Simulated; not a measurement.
The crystal is WO3 (P6/mmm).

It takes space group P6/mmm (No. 191, hexagonal). Conventional cell: a = 7.298 Å, b = 7.298 Å, c = 3.899 Å, α = 90.00°, β = 90.00°, γ = 120.00°. Nearest to W lie 6 O at 1.89 to 1.95 Å. Nearest to O lie 2 W at 1.95 Å. Nearest to O lie 2 W at 1.89 Å. Farther neighbours and most contacts between anions are not listed.

```cif
data_structure
_symmetry_space_group_name_H-M 'P 1'
_symmetry_Int_Tables_number 1
_cell_length_a 7.2980
_cell_length_b 7.2980
_cell_length_c 3.8990
_cell_angle_alpha 90.000
_cell_angle_beta 90.000
_cell_angle_gamma 120.000
_cell_volume 179.84
loop_
_atom_site_label
_atom_site_type_symbol
_atom_site_fract_x
_atom_site_fract_y
_atom_site_fract_z
_atom_site_occupancy
W1 W 0.50000 0.00000 0.00000 1
W2 W 0.50000 0.50000 0.00000 1
W3 W 0.00000 0.50000 0.00000 1
O4 O 0.50000 0.00000 0.50000 1
O5 O 0.50000 0.50000 0.50000 1
O6 O 0.00000 0.50000 0.50000 1
O7 O 0.21200 0.42400 0.00000 1
O8 O 0.78800 0.21200 0.00000 1
O9 O 0.57600 0.78800 0.00000 1
O10 O 0.78800 0.57600 0.00000 1
O11 O 0.21200 0.78800 0.00000 1
O12 O 0.42400 0.21200 0.00000 1
```

The cell and positions come from the Crystallography Open Database and are kept as given unless a step says otherwise. Spin-orbit coupling is left out unless a run names it. PAW set soft_2, made with PBE.

Gaps computed with an electronic-structure code without a self-energy: LDA 0.51 eV, HSE06 1.65 eV and PBE0 2.38 eV. The mean ε∞ by LDA perturbation theory is 8.10.

Question: What gap should G0W0 on LDA give (3×3×4 mesh, 986 empty bands, screening to 180 eV, default PAW files)?

About 1.27 eV: on its mesh the run moves the gap from 0.49 eV by +0.79 eV. Among the scalar-relativistic levels given, HSE06 is nearest (+0.38 eV). One-shot corrections scale roughly with one over ε∞, here 0.12. Bands and cutoff are finite, so the gap is not at the basis limit. The miss can reach some tenths of an eV and take either sign; the mesh is an error of its own. The 3×3×4 mesh is coarse for this cell (its supercell is 16 Å along the shortest edge). The RPA ε∞ on it, from the LDA start, is 8.56 and 15.86; such meshes misread the long-range screening, most where the gap is narrow. The many-body steps are scalar-relativistic: spin-orbit coupling is not in them.

Measured cost of this study's runs, whether or not they are used above (WO3, 12 atoms, cutoff 420 eV), all on 1 × NVIDIA H100 80GB HBM3 (shared by up to 6 runs) with 3 threads of AMD EPYC 7R13 (Zen 3), shared host:

| run | level | k-mesh | empty bands | screening cutoff | frequencies | wall time |
| --- | --- | --- | --- | --- | --- | --- |
| SCF and bands | LDA | 6×6×6 | – | – | – | 9.5 s |
| G0W0 | LDA | 3×3×4 | 986 | 180 eV | contour deformation | 72 s |
| SCF and bands | HSE06 | 3×3×4 | – | – | – | 33 s |
| dielectric response | LDA | 6×6×6 | – | – | – | 2 min |
| SCF and bands | PBE0 | 3×3×4 | – | – | – | 27 s |

[Paths, hosts, dates, memory and timing lines, banners, echoed tables and standing remarks are left out of the program output.]

[Logs are printed without paths, hosts, clocks, repeated set-up lines and the standing remarks that a program may print on its own settings, such as how far it seeks lower states.]

[Runs of the session that timed out or met a known fault of the program may be left out.]

[Cells called generated may have been cut or substituted from an entry of the Crystallography Open Database or the Materials Project.]

[Hosts, paths, dates, database ids (printed as entryN), source tags and the programs' standing remarks are cut or masked in the printed files.]
